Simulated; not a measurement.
## Ga_Si in Si3N4 (P6_3/m), charge +1

Wanted: the geometry of Ga_Si at charge +1 in Si3N4 (P6_3/m), and the states that it brings. We take a cell of 126 host atoms with 1 Si taken out and 1 Ga put in.

Main program and level: unnamed code; plane-wave PAW DFT, PBEsol; relaxation and single points of a defect supercell at fixed charge in a uniform background.

## (1) The starting structure

The cell holds 126 atoms: 53 Si, 72 N and 1 Ga. Cell: a = 13.206 Å, b = 13.206 Å, c = 8.731 Å, α = 90.0°, β = 90.0°, γ = 120.0°. It derives from Si3N4 (space group P6_3/m). Nearest the centre at fractional (0.353, 0.473, 0.583): Ga44 at 0.00 Å, N62 at 1.73 Å, N113 at 1.74 Å, N71 at 1.74 Å, N67 at 1.74 Å, Si86 at 2.91 Å, Si2 at 2.91 Å, Si56 at 3.00 Å. The cell carries charge +1.

The host's dielectric constants go in as inputs: (4.29, 4.29, 4.37) for the electrons alone, (8.29, 8.29, 8.25) with the ions, from a response run on this crystal (DFPT, PBEsol) at that run's own cell.

The cell's shortest repeat is 8.7 Å.

The run is spin-polarised, with the moment locked to 2 μB.

## (2) Relaxation, PBEsol

Each atom starts 0.05 Å or so off its site in a random direction: a symmetric start keeps its symmetry, and would miss off-centre moves and Jahn–Teller distortions. Forces are taken at one point at (¼, ¼, ¼). The cell holds 1 electron fewer than the neutral one, with a uniform background that keeps it neutral on the whole. The moment is locked at 2 μB to get this spin state; other moments, where tried, are runs of their own.

The input, qp1_M2.relax/input.yaml:

```yaml
crystal:
  lattice:
    - [11.43668588, 6.60297367, 0.0]
    - [-11.43668588, 6.60297367, 0.0]
    - [0.0, 0.0, 8.73076733]
  atoms:
    - { symbol: Si, position: [0.01950046, 0.80655545, 0.25] }
    - { symbol: Si, position: [0.3528338, 0.47322211, 0.25] }
    - { symbol: Si, position: [0.68616713, 0.13988878, 0.25] }
    - { symbol: Si, position: [0.21294502, 0.01950046, 0.08333333] }
    - { symbol: Si, position: [0.54627835, 0.68616713, 0.08333333] }
    - { symbol: Si, position: [0.87961168, 0.3528338, 0.08333333] }
    - { symbol: Si, position: [0.13988878, 0.45372165, 0.08333333] }
    - { symbol: Si, position: [0.47322211, 0.12038832, 0.08333333] }
    - { symbol: Si, position: [0.80655545, 0.78705498, 0.08333333] }
    - { symbol: Si, position: [0.19344455, 0.21294502, 0.25] }
    - { symbol: Si, position: [0.52677789, 0.87961168, 0.25] }
    - { symbol: Si, position: [0.86011122, 0.54627835, 0.25] }
    - { symbol: Si, position: [0.12038832, 0.6471662, 0.25] }
    - { symbol: Si, position: [0.45372165, 0.31383287, 0.25] }
    - { symbol: Si, position: [0.78705498, 0.98049954, 0.25] }
    - { symbol: Si, position: [0.31383287, 0.86011122, 0.08333333] }
    - { symbol: Si, position: [0.6471662, 0.52677789, 0.08333333] }
    - { symbol: Si, position: [0.98049954, 0.19344455, 0.08333333] }
    - { symbol: "N", position: [0.0, 0.66666667, 0.25] }
    - { symbol: "N", position: [0.33333333, 0.33333333, 0.25] }
    - { symbol: "N", position: [0.66666667, 0.0, 0.25] }
    - { symbol: "N", position: [0.0, 0.33333333, 0.08333333] }
    - { symbol: "N", position: [0.33333333, 0.0, 0.08333333] }
    - { symbol: "N", position: [0.66666667, 0.66666667, 0.08333333] }
    - { symbol: "N", position: [0.21345843, 0.45653274, 0.25] }
    - { symbol: "N", position: [0.54679176, 0.12319941, 0.25] }
    - { symbol: "N", position: [0.8801251, 0.78986608, 0.25] }
    - { symbol: "N", position: [0.09025902, 0.8801251, 0.08333333] }
    - { symbol: "N", position: [0.42359235, 0.54679176, 0.08333333] }
    - { symbol: "N", position: [0.75692569, 0.21345843, 0.08333333] }
    - { symbol: "N", position: [0.12319941, 0.57640765, 0.08333333] }
    - { symbol: "N", position: [0.45653274, 0.24307431, 0.08333333] }
    - { symbol: "N", position: [0.78986608, 0.90974098, 0.08333333] }
    - { symbol: "N", position: [0.21013392, 0.09025902, 0.25] }
    - { symbol: "N", position: [0.54346726, 0.75692569, 0.25] }
    - { symbol: "N", position: [0.87680059, 0.42359235, 0.25] }
    - { symbol: "N", position: [0.1198749, 0.21013392, 0.08333333] }
    - { symbol: "N", position: [0.45320824, 0.87680059, 0.08333333] }
    - { symbol: "N", position: [0.78654157, 0.54346726, 0.08333333] }
    - { symbol: "N", position: [0.24307431, 0.78654157, 0.25] }
    - { symbol: "N", position: [0.57640765, 0.45320824, 0.25] }
    - { symbol: "N", position: [0.90974098, 0.1198749, 0.25] }
    - { symbol: Si, position: [0.01950046, 0.80655545, 0.58333333] }
    - { symbol: Ga, position: [0.3528338, 0.47322211, 0.58333333] }
    - { symbol: Si, position: [0.68616713, 0.13988878, 0.58333333] }
    - { symbol: Si, position: [0.21294502, 0.01950046, 0.41666667] }
    - { symbol: Si, position: [0.54627835, 0.68616713, 0.41666667] }
    - { symbol: Si, position: [0.87961168, 0.3528338, 0.41666667] }
    - { symbol: Si, position: [0.13988878, 0.45372165, 0.41666667] }
    - { symbol: Si, position: [0.47322211, 0.12038832, 0.41666667] }
    - { symbol: Si, position: [0.80655545, 0.78705498, 0.41666667] }
    - { symbol: Si, position: [0.19344455, 0.21294502, 0.58333333] }
    - { symbol: Si, position: [0.52677789, 0.87961168, 0.58333333] }
    - { symbol: Si, position: [0.86011122, 0.54627835, 0.58333333] }
    - { symbol: Si, position: [0.12038832, 0.6471662, 0.58333333] }
    - { symbol: Si, position: [0.45372165, 0.31383287, 0.58333333] }
    - { symbol: Si, position: [0.78705498, 0.98049954, 0.58333333] }
    - { symbol: Si, position: [0.31383287, 0.86011122, 0.41666667] }
    - { symbol: Si, position: [0.6471662, 0.52677789, 0.41666667] }
    - { symbol: Si, position: [0.98049954, 0.19344455, 0.41666667] }
    - { symbol: "N", position: [0.0, 0.66666667, 0.58333333] }
    - { symbol: "N", position: [0.33333333, 0.33333333, 0.58333333] }
    - { symbol: "N", position: [0.66666667, 0.0, 0.58333333] }
    - { symbol: "N", position: [0.0, 0.33333333, 0.41666667] }
    - { symbol: "N", position: [0.33333333, 0.0, 0.41666667] }
    - { symbol: "N", position: [0.66666667, 0.66666667, 0.41666667] }
    - { symbol: "N", position: [0.21345843, 0.45653274, 0.58333333] }
    - { symbol: "N", position: [0.54679176, 0.12319941, 0.58333333] }
    - { symbol: "N", position: [0.8801251, 0.78986608, 0.58333333] }
    - { symbol: "N", position: [0.09025902, 0.8801251, 0.41666667] }
    - { symbol: "N", position: [0.42359235, 0.54679176, 0.41666667] }
    - { symbol: "N", position: [0.75692569, 0.21345843, 0.41666667] }
    - { symbol: "N", position: [0.12319941, 0.57640765, 0.41666667] }
    - { symbol: "N", position: [0.45653274, 0.24307431, 0.41666667] }
    - { symbol: "N", position: [0.78986608, 0.90974098, 0.41666667] }
    - { symbol: "N", position: [0.21013392, 0.09025902, 0.58333333] }
    - { symbol: "N", position: [0.54346726, 0.75692569, 0.58333333] }
    - { symbol: "N", position: [0.87680059, 0.42359235, 0.58333333] }
    - { symbol: "N", position: [0.1198749, 0.21013392, 0.41666667] }
    - { symbol: "N", position: [0.45320824, 0.87680059, 0.41666667] }
    - { symbol: "N", position: [0.78654157, 0.54346726, 0.41666667] }
    - { symbol: "N", position: [0.24307431, 0.78654157, 0.58333333] }
    - { symbol: "N", position: [0.57640765, 0.45320824, 0.58333333] }
    - { symbol: "N", position: [0.90974098, 0.1198749, 0.58333333] }
    - { symbol: Si, position: [0.01950046, 0.80655545, 0.91666667] }
    - { symbol: Si, position: [0.3528338, 0.47322211, 0.91666667] }
    - { symbol: Si, position: [0.68616713, 0.13988878, 0.91666667] }
    - { symbol: Si, position: [0.21294502, 0.01950046, 0.75] }
    - { symbol: Si, position: [0.54627835, 0.68616713, 0.75] }
    - { symbol: Si, position: [0.87961168, 0.3528338, 0.75] }
    - { symbol: Si, position: [0.13988878, 0.45372165, 0.75] }
    - { symbol: Si, position: [0.47322211, 0.12038832, 0.75] }
    - { symbol: Si, position: [0.80655545, 0.78705498, 0.75] }
    - { symbol: Si, position: [0.19344455, 0.21294502, 0.91666667] }
    - { symbol: Si, position: [0.52677789, 0.87961168, 0.91666667] }
    - { symbol: Si, position: [0.86011122, 0.54627835, 0.91666667] }
    - { symbol: Si, position: [0.12038832, 0.6471662, 0.91666667] }
    - { symbol: Si, position: [0.45372165, 0.31383287, 0.91666667] }
    - { symbol: Si, position: [0.78705498, 0.98049954, 0.91666667] }
    - { symbol: Si, position: [0.31383287, 0.86011122, 0.75] }
    - { symbol: Si, position: [0.6471662, 0.52677789, 0.75] }
    - { symbol: Si, position: [0.98049954, 0.19344455, 0.75] }
    - { symbol: "N", position: [0.0, 0.66666667, 0.91666667] }
    - { symbol: "N", position: [0.33333333, 0.33333333, 0.91666667] }
    - { symbol: "N", position: [0.66666667, 0.0, 0.91666667] }
    - { symbol: "N", position: [0.0, 0.33333333, 0.75] }
    - { symbol: "N", position: [0.33333333, 0.0, 0.75] }
    - { symbol: "N", position: [0.66666667, 0.66666667, 0.75] }
    - { symbol: "N", position: [0.21345843, 0.45653274, 0.91666667] }
    - { symbol: "N", position: [0.54679176, 0.12319941, 0.91666667] }
    - { symbol: "N", position: [0.8801251, 0.78986608, 0.91666667] }
    - { symbol: "N", position: [0.09025902, 0.8801251, 0.75] }
    - { symbol: "N", position: [0.42359235, 0.54679176, 0.75] }
    - { symbol: "N", position: [0.75692569, 0.21345843, 0.75] }
    - { symbol: "N", position: [0.12319941, 0.57640765, 0.75] }
    - { symbol: "N", position: [0.45653274, 0.24307431, 0.75] }
    - { symbol: "N", position: [0.78986608, 0.90974098, 0.75] }
    - { symbol: "N", position: [0.21013392, 0.09025902, 0.91666667] }
    - { symbol: "N", position: [0.54346726, 0.75692569, 0.91666667] }
    - { symbol: "N", position: [0.87680059, 0.42359235, 0.91666667] }
    - { symbol: "N", position: [0.1198749, 0.21013392, 0.75] }
    - { symbol: "N", position: [0.45320824, 0.87680059, 0.75] }
    - { symbol: "N", position: [0.78654157, 0.54346726, 0.75] }
    - { symbol: "N", position: [0.24307431, 0.78654157, 0.91666667] }
    - { symbol: "N", position: [0.57640765, 0.45320824, 0.91666667] }
    - { symbol: "N", position: [0.90974098, 0.1198749, 0.91666667] }
  host:
    repeats: [1, 1, 3]
    atoms:
      - { symbol: Si, position: [0.01950046, 0.80655545, 0.75] }
      - { symbol: Si, position: [0.3528338, 0.47322211, 0.75] }
      # ... 40 more atoms of the perfect host
total_charge: 1
basis:
  ecutwfc: 420
  xc_grid: 2
hamiltonian:
  xc: pbesol
  pseudopotentials: { kind: paw, paw: { folder: soft_1 }, xc_functional: pbe }
kpoints:
  mp_grid: { grid: [1, 1, 1], shift: [0.25, 0.25, 0.25] }
magnetization:
  spin_polarized: true
  initial_magnetization: 2
  spin_locking: { lock_magnetization: hard }
scf:
  occupations: { method: fixed }
  max_iter: 100
output:
  forces: true
  charged_corrections:
    epsilon: [4.29, 4.29, 4.37]
    static_epsilon: [8.29, 8.29, 8.25]
    defect_position: [0.352834, 0.473222, 0.583333]
relax:
  f_tol: 0.02
  max_steps: 80
  random_displacement: { amplitude: 0.05, seed: 776 }
checkpoint:
  write: "../qp1_M2.relax.run"
  compress: false
  write_wavefunctions: true
  write_every: 100000
```

Started as:

```sh
$ dft run input.yaml --threads 4 --pin off --max-ram 15073MiB --backend cpu --events-out ev --progress --plain --runs-dir out
```

Numbers of over 12 decimals in the logs are rounded to 6 here.

The program printed:

```text
[... repeated set-up lines and file paths are left out, and long positions are rounded to six places ...]
Engine: dft, x86_64-unknown-linux-gnu
Pseudopotentials: kind: paw
Pseudopotential: Si, paw, valence charge 4, recommended cutoff 420 eV (normal), soft_1/Si.paw
Pseudopotential: N, paw, valence charge 5, recommended cutoff 420 eV (normal), soft_1/N.paw
Pseudopotential: Ga, paw, valence charge 13, recommended cutoff 420 eV (normal), soft_1/Ga.paw
Functional definition: PBEsol
  exchange = pbesol_x
  correlation = pbesol_c
Crystal: 126 atoms, lattice volume = 1318.628 Å³
Basis set: ecut = 420 eV, 25805 PW (Γ), exchange–correlation on 180×180×120 points (8 copies of the dense FFT grid, shifted against one another)
Bands: 419, of which v1, the nominal top of the filled ones, is band 292 counted from 1 (291 counted from 0)
Symmetry: 1 space group operations
k-points: 1
Non-local potential: Si, projectors of the file, l = 0: 2, l = 1: 2, l = 2: 1
Non-local potential: N, projectors of the file, l = 0: 2, l = 1: 2, l = 2: 1
Non-local potential: Ga, projectors of the file, l = 0: 2, l = 1: 2, l = 2: 3, l = 3: 1
PAW form: soft (Blöchl's): semilocal exchange-correlation on the pseudo side does not see the compensation charge
PAW frozen core: Si, regenerated for the run's functional, and the local potential with it (the file was generated under x = pbe(κ = 0.804, μ = 0.219515), c = pbe(β = 0.066725))
PAW frozen core: N, regenerated for the run's functional, and the local potential with it (the file was generated under x = pbe(κ = 0.804, μ = 0.219515), c = pbe(β = 0.066725))
PAW frozen core: Ga, regenerated for the run's functional, and the local potential with it (the file was generated under x = pbe(κ = 0.804, μ = 0.219515), c = pbe(β = 0.066725))
PAW one-centre angular grid: Si, 110 points (default); XC on 64 Gauss nodes
PAW one-centre angular grid: N, 110 points (default); XC on 64 Gauss nodes
PAW one-centre angular grid: Ga, 590 points (default); XC on 64 Gauss nodes
Initial density: superposition of atomic densities (chi_scale 0.1, normalization cell, long waves kept (reshape's long-wave potential 0.25 eV rms))
Starting moments: Σ|m| = 2 μB on 126 of 126 sites
Initial wavefunctions: pseudopotential atomic-orbital guess
Functional: x = pbesol(κ = 0.804, μ = 0.123457), c = pbesol(β = 0.046)
SCF iter   1: F=—  HF=-64183.712482 eV  |F-HF|=—  |Δ(HF+E_count)|=         —  Δρ=7.51e-2 (↑7.51e-2 ↓7.40e-2)  dr2=3.14e2  dr2_m=9.42e-2  M=2.000 μB ∫|m|=2.012 μB  β_m=0.30  ethr=3.10e-3  ⟨swp⟩=7.0  Hψ=3320  notcnv=0  defer=244
preconditioner: auto → Resta (q_TF=auto, 2.382 Å⁻¹)  ε∞=3.5  [insulator: Δε(μ)=0.102 eV  Ē_g=15.505 eV  n_scr=282 (ndim 8)  ℏωp=24.7 eV  f_vac=0.010  ε∞_Penn≈3.5]
spin=Collinear: Resta preconditioning applied to the charge; magnetization (m = ρ↑ − ρ↓) channel mixes plain (no charge-response kernel on spin).
SCF iter   2: F=—  HF=-64108.163084 eV  |F-HF|=—  |Δ(HF+E_count)|=    7.55e1  Δρ=3.85e-2 (↑3.85e-2 ↓3.80e-2)  dr2=8.10e1  dr2_m=5.70e-2  M=2.000 μB ∫|m|=2.028 μB  β_m=0.44  ethr=3.10e-3  ⟨swp⟩=3.5  Hψ=1452  notcnv=0  defer=249
SCF iter   3: F=—  HF=-64085.754075 eV  |F-HF|=—  |Δ(HF+E_count)|=    2.24e1  Δρ=1.73e-2 (↑1.40e-2 ↓1.73e-2)  dr2=8.64e0  dr2_m=2.68e-1  M=2.000 μB ∫|m|=2.446 μB  β_m=0.62  ethr=3.10e-3  ⟨swp⟩=4.0  Hψ=1624  notcnv=0  defer=249
SCF iter   4: F=—  HF=-64085.256365 eV  |F-HF|=—  |Δ(HF+E_count)|=   4.98e-1  Δρ=1.23e-2 (↑7.02e-3 ↓1.23e-2)  dr2=6.89e0  dr2_m=1.96e-1  M=2.000 μB ∫|m|=2.225 μB  β_m=0.60  ethr=1.48e-3  ⟨swp⟩=4.5  Hψ=1736  notcnv=0  defer=249
SCF iter   5: F=—  HF=-64084.535672 eV  |F-HF|=—  |Δ(HF+E_count)|=   7.21e-1  Δρ=5.32e-3 (↑1.94e-3 ↓5.32e-3)  dr2=1.03e0  dr2_m=6.42e-2  M=2.000 μB ∫|m|=2.203 μB  β_m=0.57  ethr=1.18e-3  ⟨swp⟩=3.0  Hψ=724  notcnv=0  defer=249
[...]
Stability checked in part: among states of this total moment the steps that led to this state did not find it unstable. No probe was made; neither looks for a lower state of another moment (fixed_total_moment; see scf.lower_state_search)
Magnetization: 2.0000 μB (293.0000 up, 291.0000 down)
Absolute magnetization: 2.1634 μB (∫|ρ↑−ρ↓|, with the PAW one-centre terms)
Spin contamination: 0.0018 ħ² per cell (⟨S²⟩ above its minimum at these occupations)
Per-site moments (μB) at R_I (Å): [(-0.000169963, 0.714331), (-0.000281725, 0.696150), (-0.000111061, 0.712582), [... 123 left out ...]
Free energy (F): -64090.356541 eV
Harris-Foulkes:  -64090.356541 eV  (|F-HF|=1.19e-9)
Internal energy: -64090.356541 eV  (E = F + TS)
E sigma→0 (E₀):  -64090.356541 eV
Fermi energy:    7.856752 (↑ 7.856752, ↓ 7.849144) eV
--- Per-component energies (eV) ---
  E_band       = 432.542249
  E_kinetic    = 12003.627555
  E_local      = -20211.752793  (includes V_loc(G=0)·N_el)
  E_nonlocal   = 3564.135559
  E_hartree    = 7606.799367
  E_xc         = -7369.440674
  E_vxc        = -8124.940642  (∫ρ·V_xc dr)
  E_paw        = -37254.011169  (= ΣΔE_a)
  E_vpaw       = -2012.189664  (= ΣTr[D̂ρ^β])
  E_aug_tail   = 0.064275  (compensation charges beyond the density's cutoff)
  E_ewald      = -22434.337473
  E_core_change = 4.558811  (= ΣΔE_core)
  E_smearing   = -0.000000  (= −TS)
  E_closure    = 0.000000  (closes the sum)
  E_deformation_potential = 16.316419  (in the stress; not in F)
  Σ components = -64090.356541   (vs F -64090.356541, Δ=0.00e0)
--- Forces (eV/Å), atoms counted from 1 ---
  atom   1  Si    -0.00215536     0.00123056     0.00078039
  atom   2  Si    -0.00375279     0.00041957    -0.00160962
  [... 41 atoms left out ...]
  atom  44  Ga    -0.01528781     0.00838729    -0.00342407
  [... 2 atoms left out ...]
  atom  47  Si     0.00290183     0.00847262    -0.00062497
  [... 4 atoms left out ...]
  atom  52  Si    -0.00322408    -0.00936223     0.00126639
  [... 3 atoms left out ...]
  atom  56  Si     0.00735574    -0.00092918    -0.00082000
  [... 5 atoms left out ...]
  atom  62  N      0.00227365    -0.00118768     0.00119671
  [... 4 atoms left out ...]
  atom  67  N      0.00573438     0.00353448     0.00136913
  [... 3 atoms left out ...]
  atom  71  N      0.00317906    -0.00537913    -0.00032172
  [... 14 atoms left out ...]
  atom  86  Si    -0.00197785     0.00112856     0.00189565
  [... 26 atoms left out ...]
  atom 113  N      0.00411736    -0.00616268    -0.00147093
  [... 13 atoms left out ...]
  max |Σ_I F_I| component: 2.69e-5 eV/Å
--- Charged-cell corrections in eV (Makov–Payne, q = +1.000 e, ε = [8.290, 8.290, 8.250]) ---
  F (periodic)     = -64090.356541  (uncorrected; the corrections below are reported, never added to it)
  E_corr1          = +0.218289  (monopole, q²α_M/2ε̄L, of the cell on which ε is isotropic)
  F Makov-Payne    = -64090.138252  (F + E_corr1; no measured alignment; for a localised charge, not one spread in a band: unchecked)
  no potential alignment in this run, which stands beside a crystal: run the host's input off dft write-host-input, and read the two finished runs by dft place-levels (neither reads a slab, a wire or a sheet, whose cell leaves a vacuum)
--- Band table (eV) ---
  k-point 0 ↑: bands = ["-9.8396", "-9.6925", "-9.6273", "-9.2065", [... 411 left out ...] "17.1963", "17.2259", "17.2365", "17.2550"]
  k-point 0 ↓: bands = ["-9.8191", "-9.6740", "-9.5991", "-9.1842", [... 411 left out ...] "17.2090", "17.2380", "17.2473", "17.2650"]
--- Relaxed structure (6 steps of the walk, 6 accepted, 0 SCFs on fresh bases) ---
  F+E_penalty+E_count = -64090.35654133 eV   max|allowed force component| = 1.529e-2 eV/Å
  atoms:
    - { symbol: Si, position: [0.019183, 0.806237, 0.248758] }
    - { symbol: Si, position: [0.352989, 0.475441, 0.248689] }
    [... 41 atoms left out ...]
    - { symbol: Ga, position: [0.355228, 0.475508, 0.582698] }
    [... 2 atoms left out ...]
    - { symbol: Si, position: [0.548700, 0.688326, 0.413830] }
    [... 4 atoms left out ...]
    - { symbol: Si, position: [0.190847, 0.207598, 0.582883] }
    [... 3 atoms left out ...]
    - { symbol: Si, position: [0.456309, 0.311980, 0.582907] }
    [... 5 atoms left out ...]
    - { symbol: N, position: [0.331892, 0.322255, 0.582870] }
    [... 4 atoms left out ...]
    - { symbol: N, position: [0.203126, 0.453425, 0.582743] }
    [... 3 atoms left out ...]
    - { symbol: N, position: [0.429833, 0.552120, 0.403229] }
    [... 14 atoms left out ...]
    - { symbol: Si, position: [0.352934, 0.475418, 0.916761] }
    [... 26 atoms left out ...]
    - { symbol: N, position: [0.429846, 0.552043, 0.762212] }
    [... 13 atoms left out ...]
[key lines of the parts left out:]
SCF converged after 9 iterations
```

It took 5.2 min on 4 threads of Intel Xeon Platinum 8259CL at 2.50GHz (Skylake/Cascade Lake), shared host; peak memory 5.7 GiB.

The steps of the relaxation:

```csv
step,energy less that of the first step (eV),largest force component (eV/Å)
1,0.0000,5.5324
2,-3.9059,2.5988
3,-5.8306,0.2908
4,-5.8725,0.0837
5,-5.8744,0.0349
6,-5.8748,0.0153
```

The atoms that moved most (Å, from the sites as typed, ahead of the random displacement, the mean shift of all atoms taken out):

```
atom      dx      dy      dz  length
 N71   0.009   0.078  -0.113   0.137
 N62   0.109  -0.081   0.001   0.136
N113   0.010   0.077   0.111   0.136
 N67  -0.084  -0.088  -0.001   0.121
 N76   0.014  -0.068   0.000   0.070
 N35   0.005   0.058  -0.015   0.060
N119   0.004   0.058   0.013   0.060
Si52   0.030  -0.051   0.001   0.060
```

The largest force component ends at 0.0153 eV/Å, within the tolerance of 0.02 eV/Å. The energy fell by 5.87 eV, counted from the randomly displaced start.

Neighbours of Ga44 at the end:

```csv
atom,distance (Å)
N71,1.858
N113,1.858
N67,1.880
N62,1.889
Si2,2.916
Si86,2.917
Si56,3.054
Si47,3.069
Si89,3.069
N83,3.076
Si52,3.090
Si49,3.109
Si91,3.110
```

[end of part 1 of 2]

[Logs are printed without paths, hosts, clocks, repeated set-up lines and the standing remarks that a program may print on its own settings, such as how far it seeks lower states.]

[Hosts, paths, dates, database ids (printed as entryN), source tags and the programs' standing remarks are cut or masked in the printed files.]

[A defect's name tells the site on which it was built; relaxed atoms can leave that site.]

[For some hosts the program warned that the k-mesh of the response run may be too coarse for force constants and the static dielectric constant; such warnings are not shown here.]
